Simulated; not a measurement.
# SnSb (Fm-3m): phonons and vibrational spectra, part 2 of 2

How does SnSb (Fm-3m) vibrate, and is this structure a minimum?

DFT PBEsol, scalar-relativistic, plane waves, PAW; PAW set soft_1.

So far. Step 3 (Relaxing to small forces for the phonons): The forces vanish by symmetry and the pressure is 0.000 GPa, within the tolerances set. The cell now holds 28.18 Å³/atom. The relaxed cell has a = 6.086 Å (conventional setting).

## (4) Zone-centre response

The zone centre comes first: it holds the modes that light can see, as far as symmetry allows. No field response is asked, since the mesh shows no gap.

Input file input.yaml:

```yaml
crystal:
  lattice:
    - [0.0, 3.043073962, 3.043073962]
    - [3.043073962, 0.0, 3.043073962]
    - [3.043073962, 3.043073962, 0.0]
  atoms:
    - { symbol: Sn, position: [0.0, 0.0, 0.0] }
    - { symbol: Sb, position: [0.5, 0.5, 0.5] }
kpoints:
  mp_grid: { grid: [12, 12, 12] }
hamiltonian:
  xc: pbesol
  pseudopotentials: { kind: paw, paw: { folder: soft_1 }, xc_functional: pbe }
scf:
  occupations: { method: methfessel_paxton, width: 0.2 }
output:
  eigenvalues: true
phonons:
  method: dfpt
```

On the command line:

```
$ dft run input.yaml --threads 4 --pin off --max-ram 10240MiB --backend cpu --events-out ev --progress --plain --runs-dir out
```

Numbers of over 12 decimals in the logs are rounded to 6 here.

The program printed:

```text
[...]
Crystal: 2 atoms, lattice volume = 56.360 Å³
Basis set: ecut = 420 eV, 1067 PW (Γ), exchange–correlation on 60×60×60 points (8 copies of the dense FFT grid, shifted against one another)
Bands: 19, of which v1, the nominal top of the filled ones, is band 15 counted from 1 (14 counted from 0)
Symmetry: 48 space group operations
k-points: 163 of 1728 (irreducible under 8 space group operations, time reversal used)
[...]
SCF iter   1: F=—  HF=-12358.066663 eV  |F-HF|=—  |Δ(HF+E_count)|=         —  Δρ=1.36e-2  dr2=8.50e-2  ethr=3.10e-3  ⟨swp⟩=5.9  Hψ=15971  notcnv=0
[...]
SCF iter  10: F=-12358.057595 eV  HF=-12358.057595 eV  |F-HF|=1.82e-12  |Δ(HF+E_count)|=  4.18e-11  S|Δr|=    0.00e0  Δρ=4.95e-8  dr2=1.12e-12  ethr=1.00e-12  ⟨swp⟩=6.7  Hψ=14347  notcnv=0
SCF 1 converged in 10 iterations: F = -12358.057595 eV  dr2 = 1.12e-12
[...]
DFPT response loops at Γ: preconditioner auto → Kerker (q_TF=auto, 2.442 Å⁻¹) (partly filled bands, converged f_vac=0.000); β = 1.00, the filter's whole step (`scf.mixing.beta` (0.50) is not read by the response loops under this deck's `scf.mixing.preconditioner`; to damp them name `kerker` or `kerker_dos`, under which they read `scf.mixing.beta`, and type it under 1.00, their step now; both keys bind the ground state too); Broyden in place of MSR1
SCF converged after 10 iterations
[...]
Free energy (F): -12358.057595 eV
[...]
Internal energy: -12358.056864 eV  (E = F + TS)
E sigma→0 (E₀):  -12358.057413 eV
Entropy (-TS):   -0.000732 eV (-0.366 meV/atom)
Fermi energy:    10.413353 eV
[...]
--- Band table (eV; the first three rows and the last of 163) ---
  k-point 0: bands = [... 11 lower, 8.0989, 9.5909, 9.5909, 9.5909, 15.0146, 15.0146, 15.0146, 15.8080]
  k-point 1: bands = [... 11 lower, 7.4000, 9.6008, 9.6008, 10.1120, 14.5952, 14.5952, 14.6943, 15.6542]
  k-point 2: bands = [... 11 lower, 6.2058, 9.6394, 9.6394, 10.7630, 13.7610, 13.7610, 14.0380, 15.7047]
  k-point 162: bands = [... 11 lower, 3.3359, 6.0130, 6.0130, 11.4216, 12.1696, 16.0382, 16.0382, 18.4097]
--- Phonons (Γ-DFPT): 2 representative perturbations + reference, on 163 of 1728 k-points (Σ response iterations 6) ---
  k mesh reduced under 8 symmetry operations, with k and −k counted as one. Each operation leaves every solved perturbation unchanged. A smaller set is not used because it would not reduce the number of displacements times k-points to solve
  ASR residual: 5.822e-5 → 0.000e0 eV/Å²; symmetrization residual: 2.179e-5 eV/Å²
  ASR residual per site (eV/Å²): 5.82e-5 3.72e-5
  Γ frequencies (cm⁻¹): 0.00 0.00 0.00 79.62 79.62 79.62
  non-analytic LO–TO correction: not included (Born effective charges unavailable; polar crystals: no LO–TO splitting at Γ)
```

Wall time 9.9 s (4 threads of Arm Neoverse V2, shared host); peak memory 0.77 GiB; 35 s of CPU time.

The column dr2 measures how far the density is from self-consistency, as an energy; F and HF (Harris–Foulkes) agree once it is small.

Numbers from this step:

```
sum-rule residual before enforcement                    : 5.82e-5 eV/Å²
point group                                             : m-3m
highest optical mode at the zone centre (no LO-TO term) : 79.62 cm⁻¹
lowest optical zone-centre mode                         : 79.62 cm⁻¹
```

Patterns of degenerate modes are one choice out of their space. The modes at Γ (shares of kinetic energy by element, %):

```tsv
mode	frequency (cm⁻¹)	symmetry	Sn %	Sb %
1	0.0	acoustic	49	51
2	0.0	acoustic	49	51
3	0.0	acoustic	49	51
4	79.6	T1u	51	49
5	79.6	T1u	51	49
6	79.6	T1u	51	49
```

Displacements in mode 5 (79.6 cm⁻¹), the largest set to 1:
```
Sn1  1.00  0.00  0.00
Sb2 -0.97  0.00  0.00
```

Before it was imposed, the acoustic sum rule was missed by 5.8e-5 eV/Å². Small misses are needed for a sound result but don't prove that mesh and cutoff are converged. The lowest optical mode is real, 79.6 cm⁻¹.

## (5) Response at finite wavevector

Stability and thermal properties need the whole zone. Linear response on a 4×4×4 q mesh gives force constants as far as a supercell of that size would.

input.yaml, as its differences from that of step 4:

```diff
@@ -19 +19,8 @@
   method: dfpt
+  qmesh: [4, 4, 4]
+  temperatures: { t_max: 1000, t_step: 50 }
+  qpath:
+    path:
+      - [[0.0, 0.0, 0.0], [0.5, 0.0, 0.5], [0.625, 0.25, 0.625]]
+      - [[0.375, 0.375, 0.75], [0.0, 0.0, 0.0], [0.5, 0.5, 0.5], [0.5, 0.25, 0.75], [0.5, 0.0, 0.5]]
+    npoints: 10
```

The program printed:

```text
[...]
Crystal: 2 atoms, lattice volume = 56.360 Å³
Basis set: ecut = 420 eV, 1067 PW (Γ), exchange–correlation on 60×60×60 points (8 copies of the dense FFT grid, shifted against one another)
Bands: 19, of which v1, the nominal top of the filled ones, is band 15 counted from 1 (14 counted from 0)
Symmetry: 48 space group operations
k-points: 72 of 1728
[...]
SCF iter   1: F=—  HF=-12358.066709 eV  |F-HF|=—  |Δ(HF+E_count)|=         —  Δρ=1.36e-2  dr2=8.49e-2  ethr=3.10e-3  ⟨swp⟩=5.8  Hψ=7038  notcnv=0
[...]
SCF iter  10: F=-12358.057595 eV  HF=-12358.057595 eV  |F-HF|=0.00e0  |Δ(HF+E_count)|=  3.64e-11  S|Δr|=    0.00e0  Δρ=5.15e-8  dr2=1.22e-12  ethr=1.00e-12  ⟨swp⟩=6.8  Hψ=6503  notcnv=0
SCF 1 converged in 10 iterations: F = -12358.057595 eV  dr2 = 1.22e-12
[...]
phonons: the bands overlap, so this run is a metal and interpolates without the dipole-dipole term. If the crystal is really an insulator or semiconductor, its LO-TO splitting is missing
NSCF: frozen V_eff on 72 k-points
[...]
DFPT response loops at q = (0, 0, 0) (fractional): preconditioner auto → Kerker (q_TF=auto, 2.442 Å⁻¹) (partly filled bands, converged f_vac=0.000); β = 1.00, the filter's whole step (`scf.mixing.beta` (0.50) is not read by the response loops under this deck's `scf.mixing.preconditioner`; to damp them name `kerker` or `kerker_dos`, under which they read `scf.mixing.beta`, and type it under 1.00, their step now; both keys bind the ground state too); Broyden in place of MSR1
[...]
SCF converged after 10 iterations
[...]
Free energy (F): -12358.057595 eV
[...]
Internal energy: -12358.056864 eV  (E = F + TS)
E sigma→0 (E₀):  -12358.057413 eV
Entropy (-TS):   -0.000732 eV (-0.366 meV/atom)
Fermi energy:    10.413353 eV
[...]
--- Band table (eV; the first three rows and the last of 72) ---
  k-point 0: bands = [... 11 lower, 8.0989, 9.5909, 9.5909, 9.5909, 15.0146, 15.0146, 15.0146, 15.8080]
  k-point 1: bands = [... 11 lower, 7.4000, 9.6008, 9.6008, 10.1120, 14.5952, 14.5952, 14.6943, 15.6542]
  k-point 2: bands = [... 11 lower, 6.2058, 9.6394, 9.6394, 10.7630, 13.7610, 13.7610, 14.0380, 15.7047]
  k-point 71: bands = [... 11 lower, 3.3359, 6.0130, 6.0130, 11.4216, 12.1696, 16.0382, 16.0382, 18.4097]
--- Phonons (Γ-DFPT): 2 representative perturbations + reference (Σ response iterations 6) ---
  ASR residual: 6.232e-5 → 0.000e0 eV/Å²; symmetrization residual: 2.166e-5 eV/Å²
  ASR residual per site (eV/Å²): 6.23e-5 3.51e-5
  Γ frequencies (cm⁻¹): 0.00 0.00 0.00 79.62 79.62 79.62
--- Phonons (arbitrary-q DFPT): 8 irreducible q on the 4×4×4 mesh ---
  q = [0.0000, 0.0000, 0.0000] (star 1, of the zone-centre solve; hermiticity 3.09e-5, symmetrization 4.51e-12): 0.00 0.00 0.00 79.62 79.62 79.62
  q = [0.0000, 0.0000, 0.2500] (star 8, 2 solved perturbations on 936 of 1728 k-point pairs; hermiticity 5.92e-6, symmetrization 7.82e-12): 58.75 58.75 73.85 95.13 95.13 112.93
[...]
q = [0.0000, 0.2500, 0.2500] (star 6, 4 solved perturbations in 1608 linear systems a pass and spin channel, the states on 510 of 1728 k-point pairs; hermiticity 1.21e-5, symmetrization 3.03e-13): 26.99 26.99 89.97 89.97 103.99 110.30
[...]
sum rule: each row above includes the acoustic sum rule's correction from the zone centre's row sums; it moved no ω² by more than (0.38 cm⁻¹)²
  mesh force constants: q→R imaginary residual 4.71e-18; ASR residual 6.232e-5 → 0.000e0 eV/Å²; symmetrization residual 3.997e-15 eV/Å²
  interpolated dispersion: 62 rows × 6 modes
  density of states and harmonic sums: on the 20×20×20 q-mesh, interpolated from the force constants of a 4×4×4 supercell (no non-analytic term)
  largest difference from the sums on the solved wave vectors: F 1.20e-2 eV, S 1.60e-5 and C_V 4.01e-6 eV/K
  zero-point energy: 0.032863 eV/cell   skipped modes (ω ≤ 0): 3   left out of the sums: 6.25e-5 of the cell's modes: C_V's classical limit lies that fraction below 3 k_B per atom; for a crystal, a wire or a layer, F and S can be off by more, and a phonons.interpolated_qmesh denser along its periods is the remedy for the sampling
```

It took 4.7 min on 4 threads; peak memory 4.2 GiB; 18 min of CPU time.

Numbers from this step:

```
sum-rule residual before enforcement                    : 6.23e-5 eV/Å²
lowest frequency on the path                            : 0 cm⁻¹
highest frequency on the path or at a solved wavevector : 130 cm⁻¹
mean frequency                                          : 88.4 cm⁻¹
Debye temperature (second moment)                       : 172 K
logarithmic mean frequency                              : 82.4 cm⁻¹
lowest mode on the q mesh (acoustic modes at Γ apart)   : 23.93 cm⁻¹
zero-point energy per atom                              : 16.43 meV
heat capacity at 300 K                                  : 24.54 J/(mol atoms K)
vibrational entropy at 300 K                            : 48.31 J/(mol atoms K)
```

Frequencies (cm⁻¹) solved at each irreducible wavevector; negative means imaginary. Frequencies by wavevector, by row:

```tsv
q in reciprocal lattice units	star	mode 1	mode 2	mode 3	mode 4	mode 5	mode 6
0 0 0	1	0	0	0	79.6	79.6	79.6
0 0 0.25	8	58.8	58.8	73.8	95.1	95.1	112.9
0 0 -0.5	4	101.8	101.8	102.7	102.7	116.9	130
0 0.25 0.25	6	27	27	90	90	104	110.3
0 0.25 -0.5	24	62.4	67.2	74.6	111.6	115.2	119.9
0 0.25 -0.25	12	40.4	97.7	104.8	107.3	109	114.7
0 -0.5 -0.5	3	23.9	23.9	36	92.3	92.3	126.5
0.25 -0.5 -0.25	6	38	38	101	101.1	115	115
```

Interpolated from a 4×4×4 q mesh. Phonon branches along the path, in cm⁻¹:

```tsv
point	branch 1	branch 2	branch 3	branch 4	branch 5	branch 6
Γ	0	0	0	80	80	80
halfway	27	27	90	90	104	110
X	24	24	36	92	92	126
halfway	34	38	42	100	100	124
U	31	64	71	111	112	119
jump to K	31	64	71	111	112	119
halfway	40	79	92	94	104	117
Γ	0	0	0	80	80	80
halfway	59	59	74	95	95	113
L	102	102	103	103	117	130
halfway	68	72	106	107	119	120
W	38	38	101	101	115	115
halfway	34	35	60	103	105	122
X	24	24	36	92	92	126
```

The phonon branches as a text plot (rows in cm⁻¹):

```
    127 |         *****                       *******          **
    122 |        *     ***                   *      ***      **
    116 |       *         *******               ****   ******
    111 |    ***         ******  *          *              **
    106 |   *  *        *    **** **       *  *** *******  ***
    100 |       *      *    **** *           **  **      **   *
     95 |  *    *******     *   *   *     * *   *  *       *   **
     89 |    ***           *   ** **     * *   *    *
     84 | *  **  *               *  **  ***  *      *
     79 |****              *    *********     *      *      *
     73 |                 *                 *         *
     68 |   *            *       *           *        *      *
     62 |         **      *       **       *           *
     57 |                *                  *
     51 |               *         **                    *     *
     46 |  *        *   *                 **
     41 |              *     ****   *                    ****
     35 |            ***   **    *  *     *                ******
     30 |             * ***       **     *                    *
     24 | * ***********                  *                     **
     19 |  *                        **
     14 |                               *
      8 | *                          *
      3 |*                            **
         Γ           X  U|K            Γ         L        W     X
```

Tetrahedra on a 20×20×20 mesh, mean over bins of 2 cm-1. Interpolated from a 4×4×4 q mesh. Table of phonon density of states by wavenumber; read off at these points:

wavenumber (cm⁻¹), phonon density of states (1/cm⁻¹/cell) and a bar:
```
      1.0      0.000 
      7.0      0.000 
     13.0      0.001 
     19.0      0.002 
     25.0      0.010 ##
     31.0      0.023 ####
     39.0      0.060 ##########
     45.0      0.041 #######
     51.0      0.035 ######
     57.0      0.033 ######
     63.0      0.032 #####
     69.0      0.032 #####
     75.0      0.032 #####
     81.0      0.046 ########
     87.0      0.050 ########
     93.0      0.063 ###########
    101.0      0.104 ##################
    103.0      0.122 #####################
    107.0      0.115 ####################
    109.0      0.145 ########################
    113.0      0.109 ##################
    119.0      0.177 ##############################
    125.0      0.026 ####
    131.0      0.000
```

The partial phonon density of states has structure finer than the step of the table below, so its rows give means over 5 cm⁻¹, whole bins alone (the curve runs from -10 to 144 cm⁻¹). Peaks (cm⁻¹: height): Sb 38.4: 0.0219, 56.8: 0.0204, 110.0: 0.0717, 117.8: 0.0705; Sn 38.4: 0.0303, 56.8: 0.0261, 68.4: 0.0235, 117.8: 0.0644.

Phonopy on the run's constants, 17x17x17 mesh, Gaussian sigma 2.0 cm-1. Interpolated from a 4×4×4 q mesh. Partial phonon density of states against wavenumber; means over each step; values in 1/cm⁻¹/cell:

```tsv
wavenumber (cm⁻¹)	Sb	Sn
-5	7.5e-6	7.5e-6
0	4.7e-5	4.7e-5
5	2.0e-5	2.0e-5
10	2.4e-4	2.3e-4
15	6.3e-4	5.8e-4
20	0.00163	0.00163
25	0.00517	0.00608
30	0.00991	0.0121
35	0.0185	0.0247
40	0.0205	0.0280
45	0.0195	0.0258
50	0.0130	0.0164
55	0.0166	0.0209
60	0.0145	0.0173
65	0.0128	0.0155
70	0.0171	0.0198
75	0.0133	0.0151
80	0.0216	0.0243
85	0.0223	0.0241
90	0.0273	0.0282
95	0.0385	0.0353
100	0.0563	0.0433
105	0.0662	0.0498
110	0.0698	0.0578
115	0.0638	0.0584
120	0.0565	0.0521
125	0.0132	0.0183
130	0.00103	0.00418
135	1.4e-5	1.4e-4
140	0	0
```

Second derivatives of the energy by pair, one row for each kind of neighbour of each atom listed. Each entry sums the pair over the periodic images of the supercell that the q mesh stands for, and in a polar crystal it holds the long-range dipole part too. Force constants by pair, by row:

```tsv
atom	neighbour	distance (Å)	third of the trace (eV/Å²)	along the pair's line (eV/Å²)
Sn1	itself	0	3.632	–
Sn1	Sb	3.043	-0.3137	-1.137
Sn1	Sn	4.304	-0.0444	-0.2733
Sn1	Sb	5.271	-0.0033	-0.0091
Sn1	Sn	6.086	-0.2905	-0.7189
Sn1	Sb	6.805	0.0279	0.0657
Sn1	Sn	7.454	0.0016	-0.0124
Sb2	itself	0	3.984	–
Sb2	Sn	3.043	-0.3137	-1.137
Sb2	Sb	4.304	-0.1369	-0.3083
Sb2	Sn	5.271	-0.0033	-0.0091
Sb2	Sb	6.086	-0.2109	-0.5022
Sb2	Sn	6.805	0.0279	0.0657
Sb2	Sb	7.454	0.0026	-0.0062
```

Harmonic thermodynamic functions per atom, from the density of states. Interpolated from a 4×4×4 q mesh. Thermodynamic functions, by row:

```tsv
T (K)	F_vib (meV/atom)	S (J/mol-atom/K)	C_V (J/mol-atom/K)
0	16.43	0	0
50	14.74	9.495	14.91
100	6.27	22.46	21.62
200	-26.1	38.45	24.04
300	-71.39	48.31	24.54
400	-125.3	55.4	24.71
500	-185.7	60.92	24.79
600	-251.3	65.45	24.84
700	-321.1	69.28	24.87
800	-394.7	72.6	24.88
900	-471.5	75.53	24.9
1000	-551.1	78.16	24.91
```

Harmonic mean-square displacement, third of the trace. Interpolated from a 4×4×4 q mesh. Mean square displacements, by row:

```tsv
T (K)	Sn1 U_eq (Å²)	Sb2 U_eq (Å²)
0	0.00196	0.00179
100	0.00517	0.00447
300	0.01462	0.01255
600	0.02907	0.02494
```

Symmetry leaves 8 wavevectors to solve. The lowest mode among them, the acoustic zeros apart, lies at q = (0, -0.5, -0.5) and is real, 23.9 cm⁻¹.

## (6) Isotope substitution, element Sb, natural mass 121.76 amu

An isotope changes the mass and not the force constants, so no new electronic calculation is needed; the shifts show which modes move this element.

The same force constants with the mass of Sb changed from 121.760 to 122.904 u (phonopy, no LO-TO term). Both lists are sorted by frequency; levels can cross, so a row need not hold one and the same mode. Modes under 3 cm⁻¹ are left out. Isotope shifts, by row:

```tsv
q	rank	natural mass (cm⁻¹)	changed mass (cm⁻¹)
0 0 0	4	79.62	79.44
0 0 0	5	79.62	79.44
0 0 0	6	79.62	79.44
0 0 0.25	1	58.75	58.6
0 0 0.25	2	58.75	58.6
0 0 0.25	3	73.85	73.62
0 0 0.25	4	95.13	94.94
0 0 0.25	5	95.13	94.94
0 0 0.25	6	112.9	112.8
0 0 -0.5	1	101.8	101.3
0 0 -0.5	2	101.8	101.3
0 0 -0.5	3	102.7	102.7
0 0 -0.5	4	102.7	102.7
0 0 -0.5	5	116.9	116.3
0 0 -0.5	6	130	130
0 0.25 0.25	1	26.99	26.93
0 0.25 0.25	2	26.99	26.93
0 0.25 0.25	3	89.97	89.74
0 0.25 0.25	4	89.97	89.74
0 0.25 0.25	5	104	103.8
0 0.25 0.25	6	110.3	110
```

A mode of this element alone would shift by -0.47 %. The highest zone-centre frequency without the field goes from 79.6 to 79.4 cm⁻¹ (-0.2 %). The product of the frequency ratios over all optical modes at Γ is 0.993; the product rule, (m/m′)^(3k/2) (M′/M)^(3/2) with k = 1 such atoms and M the mass of the cell, gives 0.993.

## (7) Isotope substitution, element Sn, natural mass 118.71 amu

The same for Sn, from 118.71 to 123.91 u.

A mode of this element alone would shift by -2.12 %. The highest zone-centre frequency without the field goes from 79.6 to 78.8 cm⁻¹ (-1.1 %). The product of the frequency ratios over all optical modes at Γ is 0.968; the product rule, (m/m′)^(3k/2) (M′/M)^(3/2) with k = 1 such atoms and M the mass of the cell, gives 0.968.

## (8) Outcome

```
space group after relaxation (within 0.01 Å)            : Fm-3m
volume per atom                                         : 28.2 Å³
electronic character                                    : no gap on this mesh
highest optical mode at the zone centre (no LO-TO term) : 79.6 cm⁻¹
lowest optical zone-centre mode                         : 79.6 cm⁻¹
lowest mode on the q mesh (acoustic modes at Γ apart)   : 23.9 cm⁻¹
highest frequency on the path or at a solved wavevector : 130 cm⁻¹
zero-point energy per atom                              : 16.4 meV
heat capacity at 300 K                                  : 24.5 J/(mol atoms K)
vibrational entropy at 300 K                            : 48.3 J/(mol atoms K)
Debye temperature (second moment)                       : 172 K
imaginary modes on the 4×4×4 q mesh                     : none
```

**Reading.** The structure is a minimum as far as tested: no mode is imaginary at the 8 irreducible wavevectors of the 4×4×4 mesh, and the softest away from the acoustic zeros lies at 24 cm⁻¹. The optical modes at Γ form one degenerate level at 80 cm⁻¹. With no gap, or one that is small against the smearing, the frequencies hang on the k mesh and the smearing, most of all near Kohn anomalies. The phonon runs are without spin polarisation, although the cell has an odd electron count. Spin-orbit coupling is left out, which can matter for the heavy elements here. The PAW files were made for PBE and serve the other functionals too. A phonon run warned that its eigensolver left some bands unconverged in a pass. These are harmonic frequencies at zero temperature: anharmonic shifts, linewidths and thermal expansion are left out.

[Logs are printed without paths, hosts, clocks, repeated set-up lines and the standing remarks that a program may print on its own settings, such as how far it seeks lower states.]

[Hosts, paths, dates, database ids (printed as entryN), source tags and the programs' standing remarks are cut or masked in the printed files.]
